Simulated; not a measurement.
# The hydrogen interstitial H_i (antibonding, by N) in GaN (F-43m) at charge 0

One charge state (0) of a hydrogen interstitial in GaN (F-43m), run in a cell of 54 host atoms with 1 H put in.

Main program and level: unnamed code; plane-wave PAW DFT, r2SCAN and HSE06; relaxation and single points of a defect supercell.

## 1. Starting point

The cell holds 55 atoms: 27 Ga, 27 N and 1 H. Cell: a = 9.542 Å, b = 9.542 Å, c = 9.542 Å, α = 60.0°, β = 60.0°, γ = 60.0°. It derives from GaN (space group F-43m). Nearest the centre at fractional (0.461, 0.284, 0.461): H55 at 0.00 Å, N28 at 1.03 Å, Ga29 at 1.88 Å, Ga45 at 1.88 Å, Ga27 at 1.88 Å, N22 at 2.41 Å, N24 at 2.41 Å, N40 at 2.41 Å.

Coordinates:

```xyz
55
Lattice="0.0000 6.7473 6.7473 6.7473 0.0000 6.7473 6.7473 6.7473 0.0000" Properties=species:S:1:pos:R:3 pbc="T T T"
Ga    0.0000    0.0000    0.0000
N     1.1245    1.1245    1.1245
Ga    2.2491    2.2491    0.0000
N     3.3736    3.3736    1.1245
Ga    4.4982    4.4982    0.0000
N     5.6227    5.6227    1.1245
Ga    2.2491    0.0000    2.2491
N     3.3736    1.1245    3.3736
Ga    4.4981    2.2491    2.2491
N     5.6228    3.3736    3.3736
Ga    6.7473    4.4982    2.2491
N     7.8719    5.6227    3.3736
Ga    4.4982    0.0000    4.4982
N     5.6227    1.1245    5.6227
Ga    6.7473    2.2491    4.4982
N     7.8719    3.3736    5.6227
Ga    8.9964    4.4982    4.4982
N    10.1209    5.6227    5.6227
Ga    0.0000    2.2491    2.2491
N     1.1245    3.3736    3.3736
Ga    2.2491    4.4981    2.2491
N     3.3736    5.6228    3.3736
Ga    4.4982    6.7473    2.2491
N     5.6227    7.8719    3.3736
Ga    2.2491    2.2491    4.4981
N     3.3736    3.3736    5.6228
Ga    4.4981    4.4981    4.4981
N     5.6228    5.6228    5.6228
Ga    6.7473    6.7473    4.4981
N     7.8719    7.8719    5.6228
Ga    4.4982    2.2491    6.7473
N     5.6227    3.3736    7.8719
Ga    6.7473    4.4981    6.7473
N     7.8719    5.6228    7.8719
Ga    8.9964    6.7473    6.7473
N    10.1209    7.8719    7.8719
Ga    0.0000    4.4982    4.4982
N     1.1245    5.6227    5.6227
Ga    2.2491    6.7473    4.4982
N     3.3736    7.8719    5.6227
Ga    4.4982    8.9964    4.4982
N     5.6227   10.1209    5.6227
Ga    2.2491    4.4982    6.7473
N     3.3736    5.6227    7.8719
Ga    4.4981    6.7473    6.7473
N     5.6228    7.8719    7.8719
Ga    6.7473    8.9964    6.7473
N     7.8719   10.1209    7.8719
Ga    4.4982    4.4982    8.9964
N     5.6227    5.6227   10.1209
Ga    6.7473    6.7473    8.9964
N     7.8719    7.8719   10.1209
Ga    8.9964    8.9964    8.9964
N    10.1209   10.1209   10.1209
H     5.0281    6.2175    5.0281
```

Known beforehand: the electronic dielectric constant, 6.00, and the static one, 10.56, computed on the host (DFPT, PBEsol).

The cell's shortest repeat is 9.5 Å.

Spin is on, and the cell's moment is fixed at 1 μB.

## 2. Relaxing the atoms, r2SCAN

Each atom starts 0.05 Å or so off its site in a random direction: a symmetric start keeps its symmetry, and would miss off-centre moves and Jahn–Teller distortions. Forces are taken on a 2×2×2 shifted mesh. The electron count is odd, so at least one spin is unpaired; this run locks the moment at 1 μB.

Contents of q0_M1.relax/input.yaml:

```yaml
crystal:
  lattice:
    - [0.0, 2.24909695, 2.24909695]
    - [2.24909695, 0.0, 2.24909695]
    - [2.24909695, 2.24909695, 0.0]
  atoms:
    - { symbol: Ga, position: [0.0, 0.0, 0.0] }
    - { symbol: "N", position: [0.25, 0.25, 0.25] }
  supercell: [3, 3, 3]
  defects:
    - { interstitial: { symbol: H, position: [0.460735, 0.284462, 0.460735] } }
basis:
  ecutwfc: 500
  xc_grid: 2
hamiltonian:
  xc: r2scan
  pseudopotentials: { kind: paw, paw: { folder: soft_1 } }
kpoints:
  mp_grid: { grid: [2, 2, 2], shift: [0.5, 0.5, 0.5] }
magnetization:
  spin_polarized: true
  initial_magnetization: 1
  spin_locking: { lock_magnetization: hard }
scf:
  occupations: { method: fixed }
  max_iter: 80
output:
  forces: true
  charged_corrections:
    epsilon: 6.0
    static_epsilon: 10.56
    defect_position: [0.460735, 0.284462, 0.460735]
relax:
  f_tol: 0.02
  max_steps: 60
  random_displacement: { amplitude: 0.05, seed: 87 }
checkpoint:
  write: "../q0_M1.relax.run"
  compress: false
  write_wavefunctions: true
  write_every: 100000
```

On the command line:

```
$ dft run input.yaml --threads 32 --pin off --max-ram 84787MiB --backend cuda --events-out ev --progress --plain --runs-dir out --max-vram 78GiB
```

Numbers of over 12 decimals in the logs are rounded to 6 here.

The log of the run:

```text
[... repeated set-up lines and file paths are left out, and long positions are rounded to six places ...]
Warning: This run holds its total moment fixed (magnetization.spin_locking.lock_magnetization: hard) and mixes its density by anderson or broyden (scf.mixing.algorithm, typed or taken by auto). [...]
Engine: dft, aarch64-unknown-linux-gnu
Pseudopotentials: kind: paw
Pseudopotential: Ga, paw, valence charge 13, recommended cutoff 500 eV (meta_gga), soft_1/Ga.paw
Pseudopotential: N, paw, valence charge 5, recommended cutoff 500 eV (meta_gga), soft_1/N.paw
Pseudopotential: H, paw, valence charge 1, recommended cutoff 500 eV (meta_gga), soft_1/H.paw
Functional definition: r2SCAN
  parameter k0 = 0.174
  parameter k1 = 0.065
  parameter a1 = 4.9479
  exchange = r2scan_x(k0 = k0, k1 = k1, a1 = a1)
  correlation = r2scan_c
[...]
Crystal: 55 atoms, lattice volume = 614.353 Å³
Basis set: ecut = 500 eV, 15593 PW (Γ), exchange–correlation on 144×144×144 points (8 copies of the dense FFT grid, shifted against one another)
Bands: 299, of which v1, the nominal top of the filled ones, is band 244 counted from 1 (243 counted from 0)
Symmetry: 1 space group operations
k-points: 4 of 8 (time reversal used)
Non-local potential: Ga, projectors of the file, l = 0: 2, l = 1: 2, l = 2: 3, l = 3: 1
Non-local potential: N, projectors of the file, l = 0: 2, l = 1: 2, l = 2: 1
Non-local potential: H, projectors of the file, l = 0: 2, l = 1: 1
PAW form: soft (Blöchl's): semilocal exchange-correlation on the pseudo side does not see the compensation charge
PAW frozen core: Ga, regenerated for the run's functional (the file was generated under x = pbe(κ = 0.804, μ = 0.219515), c = pbe(β = 0.066725))
PAW frozen core: N, regenerated for the run's functional (the file was generated under x = pbe(κ = 0.804, μ = 0.219515), c = pbe(β = 0.066725))
PAW one-centre angular grid: Ga, 590 points (default); XC on 160 Gauss nodes
PAW one-centre angular grid: N, 302 points (default); XC on 160 Gauss nodes
PAW one-centre angular grid: H, 302 points (default); XC on 160 Gauss nodes
Initial density: superposition of atomic densities (chi_scale 0.1, normalization cell, long waves kept (reshape's long-wave potential 0.04 eV rms))
Starting moments: Σ|m| = 1 μB on 55 of 55 sites
Initial wavefunctions: pseudopotential atomic-orbital guess
[...]
Functional: x = r2scan, c = r2scan; τ floored in thin density (d = 2e-4 eV/Å³)
SCF iter   1: F=—  HF=-112786.414229 eV  |Δ(HF+E_count)|=         —  Δρ=5.94e-2 (↑5.71e-2 ↓5.94e-2)  dr2=6.87e1  dr2_τ=1.98e0  dr2_m=2.52e-2  M=1.000 μB ∫|m|=1.038 μB  Hψ=6328
preconditioner: auto → Resta (q_TF=auto, 2.625 Å⁻¹)  ε∞=4.4  [insulator: Δε(μ)=0.584 eV  Ē_g=17.939 eV  n_scr=168 (ndim 8)  ℏωp=33.1 eV  f_vac=0.000  ε∞_Penn≈4.4]
spin=Collinear: Resta preconditioning applied to the charge; magnetization (m = ρ↑ − ρ↓) channel mixes plain (no charge-response kernel on spin).
SCF iter   2: F=—  HF=-112774.899367 eV  |Δ(HF+E_count)|=    1.15e1  Δρ=3.72e-2 (↑3.72e-2 ↓3.66e-2)  dr2=2.43e1  dr2_τ=1.01e-1  dr2_m=9.56e-4  M=1.000 μB ∫|m|=1.075 μB  Hψ=4097  κ⁻¹=1.0e0(r=1)
[...]
SCF iter  12: F=-112772.771998 eV  HF=-112772.771994 eV  |Δ(HF+E_count)|=   1.13e-5  Δρ=1.65e-5 (↑1.65e-5 ↓1.63e-5)  dr2=2.67e-6  dr2_τ=2.31e-8  dr2_m=4.96e-9  M=1.000 μB ∫|m|=1.087 μB  Hψ=6000
SCF 1 converged in 12 iterations: F = -112772.771998 eV  dr2 = 2.67e-6
  greatest PAW one-centre occupation: 0.995 electrons in one spin orbital (limit 2), on the Ga atom at site 28 (counted from 0), in its partial waves of l = 2
relax step   1: F+E_penalty+E_count = -112772.77199824 eV  Δ(F+E_penalty+E_count) = +0.000e0 eV  max|allowed force component| = 2.404e0 eV/Å  Δτ_max = 0.0000 Å  (12 SCF iters, dr2 threshold 1.00e-5 eV, accepted)
[... the SCF cycles and remarks between the steps are left out from here to the last step ...]
relax step   2: F+E_penalty+E_count = -112774.21063402 eV  Δ(F+E_penalty+E_count) = -1.439e0 eV  max|allowed force component| = 1.240e0 eV/Å  Δτ_max = 0.0971 Å  (8 SCF iters, dr2 threshold 1.00e-4 eV, accepted)
relax step   3: F+E_penalty+E_count = -112774.67897555 eV  Δ(F+E_penalty+E_count) = -4.683e-1 eV  max|allowed force component| = 2.499e-1 eV/Å  Δτ_max = 0.0889 Å  (8 SCF iters, dr2 threshold 9.61e-5 eV, accepted)
relax step   4: F+E_penalty+E_count = -112774.71035443 eV  Δ(F+E_penalty+E_count) = -3.138e-2 eV  max|allowed force component| = 9.095e-2 eV/Å  Δτ_max = 0.0437 Å  (8 SCF iters, dr2 threshold 3.90e-6 eV, accepted)
relax step   5: F+E_penalty+E_count = -112774.71271296 eV  Δ(F+E_penalty+E_count) = -2.359e-3 eV  max|allowed force component| = 1.932e-1 eV/Å  Δτ_max = 0.0346 Å  (8 SCF iters, dr2 threshold 5.17e-7 eV, accepted)
relax step   6: F+E_penalty+E_count = -112774.71460887 eV  Δ(F+E_penalty+E_count) = -1.896e-3 eV  max|allowed force component| = 5.233e-2 eV/Å  Δτ_max = 0.0134 Å  (6 SCF iters, dr2 threshold 4.94e-6 eV, accepted)
[...]
SCF 7 converged in 8 iterations: F = -112774.714901 eV  dr2 = 1.09e-8
relax step   7: F+E_penalty+E_count = -112774.71490053 eV  Δ(F+E_penalty+E_count) = -2.917e-4 eV  max|allowed force component| = 7.574e-3 eV/Å  Δτ_max = 0.0074 Å  (8 SCF iters, accepted)
[...]
NSCF: frozen V_eff on 4 k-points
the band table was solved once a step of the walk had ended and its energy, with any forces and stress, was formed, with the checks that follow a solve (10476 applications of the Hamiltonian). They found nothing against the state; [...]
[...]
iter 1 solved again at ethr=2.38e-12 eV; its pass at ethr=3.10e-3 eV (dr2=1.16e-8 eV) is discarded
SCF iter   1: F=—  HF=-112774.714901 eV  |Δ(HF+E_count)|=         —  Δρ=8.18e-7 (↑8.18e-7 ↓7.64e-7)  dr2=1.09e-8  dr2_τ=1.11e-10  dr2_m=3.40e-10  M=1.000 μB ∫|m|=1.091 μB  Hψ=8588
[...]
SCF iter   2: F=-112774.714901 eV  HF=-112774.714901 eV  |Δ(HF+E_count)|=   4.96e-9  Δρ=5.80e-7 (↑5.73e-7 ↓5.80e-7)  dr2=6.46e-9  dr2_τ=4.66e-11  dr2_m=1.34e-11  M=1.000 μB ∫|m|=1.091 μB  Hψ=4372
SCF 8 converged in 2 iterations: F = -112774.714901 eV  dr2 = 6.46e-9
[...]
NSCF: frozen V_eff on 4 k-points
the band table was solved once a step of the walk had ended and its energy, with any forces and stress, was formed, with the checks that follow a solve (7709 applications of the Hamiltonian). They found nothing against the state; [...]
SCF converged after 2 iterations
Stability not checked: this state was not tested for a lower state beside it, because the mixer in use, unlike msr1, does not test its closes by its own steps (another_mixer; see scf.mixing.algorithm and scf.lower_state_search)
Magnetization: 1.0000 μB (244.0000 up, 243.0000 down)
Absolute magnetization: 1.0449 μB (∫|ρ↑−ρ↓|, with the PAW one-centre terms)
Spin contamination: 0.0004 ħ² per cell (⟨S²⟩ above its minimum at these occupations)
Per-site moments (μB) at R_I (Å): [(0.00182359, 0.802846), (0.017595, 0.802997), (0.00374757, 0.802915), [... 6 left out ...]
Free energy (F): -112774.714901 eV
Harris-Foulkes:  -112774.714901 eV  (|F-HF|=4.60e-9)
Internal energy: -112774.714901 eV  (E = F + TS)
E sigma→0 (E₀):  -112774.714901 eV
Fermi energy:    12.740636 (↑ 13.197193, ↓ 9.415923) eV
--- Per-component energies (eV) ---
  E_band       = -395.325954
  E_kinetic    = 6518.082724
  E_local      = -38138.719875  (includes V_loc(G=0)·N_el)
  E_nonlocal   = -1433.085407
  E_hartree    = 24223.889645
  E_xc         = -3141.820210
  E_vxc        = -3800.545486  (∫ρ·V_xc dr)
  E_paw        = -57812.651036  (= ΣΔE_a)
  E_vpaw       = -12196.335517  (= ΣTr[D̂ρ^β])
  E_aug_tail   = 0.000389  (compensation charges beyond the density's cutoff)
  E_vtau       = 207.498339  (kinetic-family band-sum trace: ∫τ·v_τ [+ j·A + Jᵃ·Aᵃ] dr)
  E_ewald      = -42971.980116
  E_core_change = -18.431014  (= ΣΔE_core)
  E_smearing   = -0.000000  (= −TS)
  E_closure    = 0.000000  (closes the sum)
  Σ components = -112774.714901   (vs F -112774.714901, Δ=0.00e0)
--- Forces (eV/Å), atoms counted from 1 ---
  atom   1  Ga     0.00026060     0.00009656     0.00030261
  atom   2  N      0.00116422    -0.00022090     0.00119592
  [... 4 atoms left out ...]
  [... 49 more lines of this table ...]
  max |Σ_I F_I| component: 4.18e-3 eV/Å
--- Band table (eV; the first three rows and the last of 8) ---
  k-point 0 ↑: bands = ["-8.0526", "-7.1670", "-6.7658", "-6.6200", "-6.6008", "-6.5278", "-6.5044", "-6.4837", "-6.4494", "-6.4456", [... rest cut ...]
  k-point 1 ↑: bands = ["-8.0417", "-7.0254", "-6.8763", "-6.7419", "-6.6567", "-6.6135", "-6.4941", "-6.4482", "-6.4192", "-6.3749", [... rest cut ...]
--- Relaxed structure (7 steps of the walk, 7 accepted, 0 SCFs on fresh bases) ---
  F+E_penalty+E_count = -112774.71490053 eV   max|allowed force component| = 7.574e-3 eV/Å
  atoms:
    - { symbol: Ga, position: [-0.000925, 0.000381, 3.553971466895901e-5] }
    - { symbol: N, position: [0.083077, 0.082526, 0.084041] }
    [... 4 atoms left out ...]
  [... 49 more lines of this table ...]
```

The job ended after 15 s (1 × NVIDIA GB200 with 32 threads of Arm Neoverse V2, shared host; peak memory 3.5 GiB).

Step by step:

```
step  energy less that of the first step (eV)  largest force component (eV/Å)
   1                                   0.0000                          2.4040
   2                                  -1.4386                          1.2401
   3                                  -1.9070                          0.2499
   4                                  -1.9384                          0.0910
   5                                  -1.9407                          0.1932
   6                                  -1.9426                          0.0523
   7                                  -1.9429                          0.0076
```

The atoms that moved most (Å, from the sites as typed, ahead of the random displacement, the mean shift of all atoms taken out):

| atom | dx | dy | dz | length |
| --- | --- | --- | --- | --- |
| H55 | -0.126 | 0.120 | -0.126 | 0.215 |
| N28 | -0.121 | 0.121 | -0.121 | 0.209 |
| Ga27 | -0.053 | -0.121 | -0.054 | 0.142 |
| Ga29 | 0.119 | 0.054 | -0.053 | 0.141 |
| Ga45 | -0.053 | 0.053 | 0.119 | 0.141 |
| Ga33 | 0.035 | -0.036 | 0.035 | 0.061 |
| N10 | 0.016 | -0.023 | -0.009 | 0.029 |
| N30 | 0.022 | 0.009 | 0.016 | 0.029 |

The largest force component ends at 0.0076 eV/Å, within the tolerance of 0.02 eV/Å. The energy fell by 1.94 eV, counted from the randomly displaced start.

Neighbours of H55 at the end:

```csv
atom,distance (Å)
N28,1.035
Ga27,2.064
Ga45,2.069
Ga29,2.069
N22,2.276
N40,2.283
N24,2.283
Ga39,2.716
Ga23,2.716
Ga41,2.722
```

## 3. Single point

This run also reports how far each state near the gap is spread, and the spin density at the nuclei.

Contents of q0_M1.semi/input.yaml:

```yaml
crystal:
  checkpoint: "../q0_M1.relax.run"
  host: checkpoint
basis:
  ecutwfc: 500
  xc_grid: 2
hamiltonian:
  xc: r2scan
  pseudopotentials: { kind: paw, paw: { folder: soft_1 } }
kpoints:
  mp_grid: { grid: [2, 2, 2], shift: [0.5, 0.5, 0.5] }
magnetization:
  spin_polarized: true
  initial_magnetization: 1
  spin_locking: { lock_magnetization: hard }
scf:
  occupations: { method: fixed }
  max_iter: 80
output:
  forces: true
  charged_corrections:
    epsilon: 6.0
    static_epsilon: 10.56
    defect_position: [0.460735, 0.284462, 0.460735]
  eigenvalues: true
  eigenstates: { localisation: true }
  efg: {}
checkpoint:
  read: "../q0_M1.relax.run"
  write: "../q0_M1.semi.run"
  compress: false
  write_wavefunctions: false
  write_every: 100000
```

The log of the run:

```text
[...]
crystal.checkpoint: the structure is that of <dir>, a `relax` run, at its step 7: its result, under r2scan at a charge of 0 e; 55 atoms read, 0 with a starting moment; crystal.structure_sha256 for this input is
[...]
device memory: the entry about to start is reckoned to put 18.5 GiB on a device that reports 182.5 GiB free (of which the cap on the GPU budget leaves the run 78.0 GiB)
GPU FFT provider: cuFFT
GPU libraries: cuBLAS 13.8.1, cuFFT 12.4.0, cuSOLVER 12.3.2
GPU matrix products: emulated (plane waves: as basis.precision tells), large ones in fixed point in workspaces of 1.00 GiB
Crystal: 55 atoms, lattice volume = 614.353 Å³
Basis set: ecut = 500 eV, 15593 PW (Γ), exchange–correlation on 144×144×144 points (8 copies of the dense FFT grid, shifted against one another)
Bands: 299, of which v1, the nominal top of the filled ones, is band 244 counted from 1 (243 counted from 0)
Symmetry: 1 space group operations
[...]
k-points: 4 of 8 (time reversal used)
[...]
Stability of the state it starts from, as read at its close in the collinear treatment: not read, because the mixer in use, unlike msr1, does not test its closes by its own steps (another_mixer); its run was given moments
Starting moments: Σ|m| = 1 μB on 55 of 55 sites; this step starts from the density that it was given
[...]
GPU buffer pool allocated for 373248 grid points (all kernels)
GPU transforms: local potential and band sums: pruned to the plane-wave sphere, on 72×72×72
[...]
SCF iter   1: F=—  HF=-112774.714901 eV  |Δ(HF+E_count)|=         —  Δρ=5.81e-7 (↑5.74e-7 ↓5.81e-7)  dr2=6.47e-9  dr2_τ=4.68e-11  dr2_m=1.34e-11  M=1.000 μB ∫|m|=1.091 μB  Hψ=5886
[...]
SCF iter   2: F=-112774.714901 eV  HF=-112774.714901 eV  |Δ(HF+E_count)|=   2.66e-9  Δρ=4.48e-7 (↑4.48e-7 ↓4.45e-7)  dr2=3.91e-9  dr2_τ=2.64e-11  dr2_m=1.31e-12  M=1.000 μB ∫|m|=1.091 μB  Hψ=4372
SCF 1 converged in 2 iterations: F = -112774.714901 eV  dr2 = 3.91e-9
[...]
this state was not tested for a lower state beside it, because the mixer in use, unlike msr1, does not test its closes by its own steps (another_mixer; see scf.mixing.algorithm and scf.lower_state_search)
SCF converged after 2 iterations
Magnetization: 1.0000 μB (244.0000 up, 243.0000 down)
Absolute magnetization: 1.0449 μB (∫|ρ↑−ρ↓|, with the PAW one-centre terms)
[...]
Per-site moments (μB) at R_I (Å): [(0.0018236, 0.802846), (0.017595, 0.802997), (0.00374754, 0.802915), [... 6 left out ...]
Free energy (F): -112774.714901 eV
[...]
Internal energy: -112774.714901 eV  (E = F + TS)
E sigma→0 (E₀):  -112774.714901 eV
Fermi energy:    12.740637 (↑ 13.197194, ↓ 9.415922) eV
[...]
--- Forces (eV/Å), atoms counted from 1 ---
  atom   1  Ga     0.00025945     0.00009351     0.00030122
  atom   2  N      0.00116373    -0.00022048     0.00119547
  [... 4 atoms left out ...]
  [... 49 more lines of this table ...]
  max |Σ_I F_I| component: 4.21e-3 eV/Å
--- PAW observables at the nuclei: V_zz in 10²¹ V/m², potentials from the cell's mean, atoms counted from 1 ---
  [...]
--- Band table (eV; the first three rows and the last of 8) ---
[...]
```

Run time: 5.4 s. Hardware: 1 × NVIDIA GB200 with 32 threads; peak memory 2.9 GiB.

States next to the filling edge at the first k-point, on the run's own zero (eigenstates.tsv). The participation number counts the atoms that a state is spread over, of 55; bands count from 0.

| spin | band | energy (eV) | occupation | participation | largest share on | share |
| --- | --- | --- | --- | --- | --- | --- |
| down | 237 | 8.705 | 1.00 | 32.8 | N52 | 0.06 |
| down | 238 | 8.717 | 1.00 | 33.0 | N24 | 0.05 |
| down | 239 | 8.934 | 1.00 | 35.2 | N54 | 0.04 |
| down | 240 | 8.948 | 1.00 | 36.5 | N2 | 0.04 |
| down | 241 | 9.390 | 1.00 | 32.5 | N6 | 0.04 |
| down | 242 | 9.416 | 1.00 | 34.3 | N42 | 0.04 |
| down | 243 | 12.284 | 0.00 | 53.5 | Ga33 | 0.03 |
| down | 244 | 13.790 | 0.00 | 17.4 | Ga33 | 0.19 |
| down | 245 | 14.014 | 0.00 | 50.8 | Ga27 | 0.04 |
| down | 246 | 14.122 | 0.00 | 50.3 | Ga7 | 0.03 |
| down | 247 | 14.144 | 0.00 | 51.2 | Ga33 | 0.03 |
| up | 238 | 8.679 | 1.00 | 33.0 | N24 | 0.04 |
| up | 239 | 8.896 | 1.00 | 35.2 | N54 | 0.04 |
| up | 240 | 8.910 | 1.00 | 36.5 | N2 | 0.04 |
| up | 241 | 9.351 | 1.00 | 32.3 | N6 | 0.04 |
| up | 242 | 9.376 | 1.00 | 34.1 | N42 | 0.04 |
| up | 243 | 12.203 | 1.00 | 52.9 | Ga33 | 0.03 |
| up | 244 | 13.645 | 0.00 | 15.1 | Ga33 | 0.21 |
| up | 245 | 13.950 | 0.00 | 50.4 | Ga27 | 0.04 |
| up | 246 | 14.059 | 0.00 | 50.2 | Ga7 | 0.03 |
| up | 247 | 14.091 | 0.00 | 51.2 | Ga33 | 0.03 |
| up | 248 | 14.206 | 0.00 | 49.0 | Ga33 | 0.05 |

The largest moments in the atoms' spheres: N16 0.03, N32 0.03, N34 0.03, N40 0.02, N24 0.02, N22 0.02 μB.

Isotropic hyperfine couplings from the contact spin densities (Fermi contact term with core polarisation, no dipolar part), the largest:

```
atom  isotope  distance from the centre (Å)  contact spin density (e/Å³)  A (MHz)
Ga33     69Ga                          3.03                         4.30    684.9
Ga21     69Ga                          4.30                         1.38    220.8
 Ga3     69Ga                          4.29                         1.20    192.0
Ga19     69Ga                          4.30                         1.20    191.9
Ga27     69Ga                          2.02                        0.796    126.9
Ga25     69Ga                          4.87                        0.790    126.0
 Ga9     69Ga                          4.87                        0.790    126.0
Ga31     69Ga                          4.37                        0.771    123.0
Ga15     69Ga                          4.38                        0.771    123.0
Ga45     69Ga                          2.01                        0.770    122.8
```

(Part 1 of 2 ends here.)

[Logs are printed without paths, hosts, clocks, repeated set-up lines and the standing remarks that a program may print on its own settings, such as how far it seeks lower states.]

[Hosts, paths, dates, database ids (printed as entryN), source tags and the programs' standing remarks are cut or masked in the printed files.]

[A defect's name tells the site on which it was built; relaxed atoms can leave that site.]

[For some hosts the program warned that the k-mesh of the response run may be too coarse for force constants and the static dielectric constant; such warnings are not shown here.]
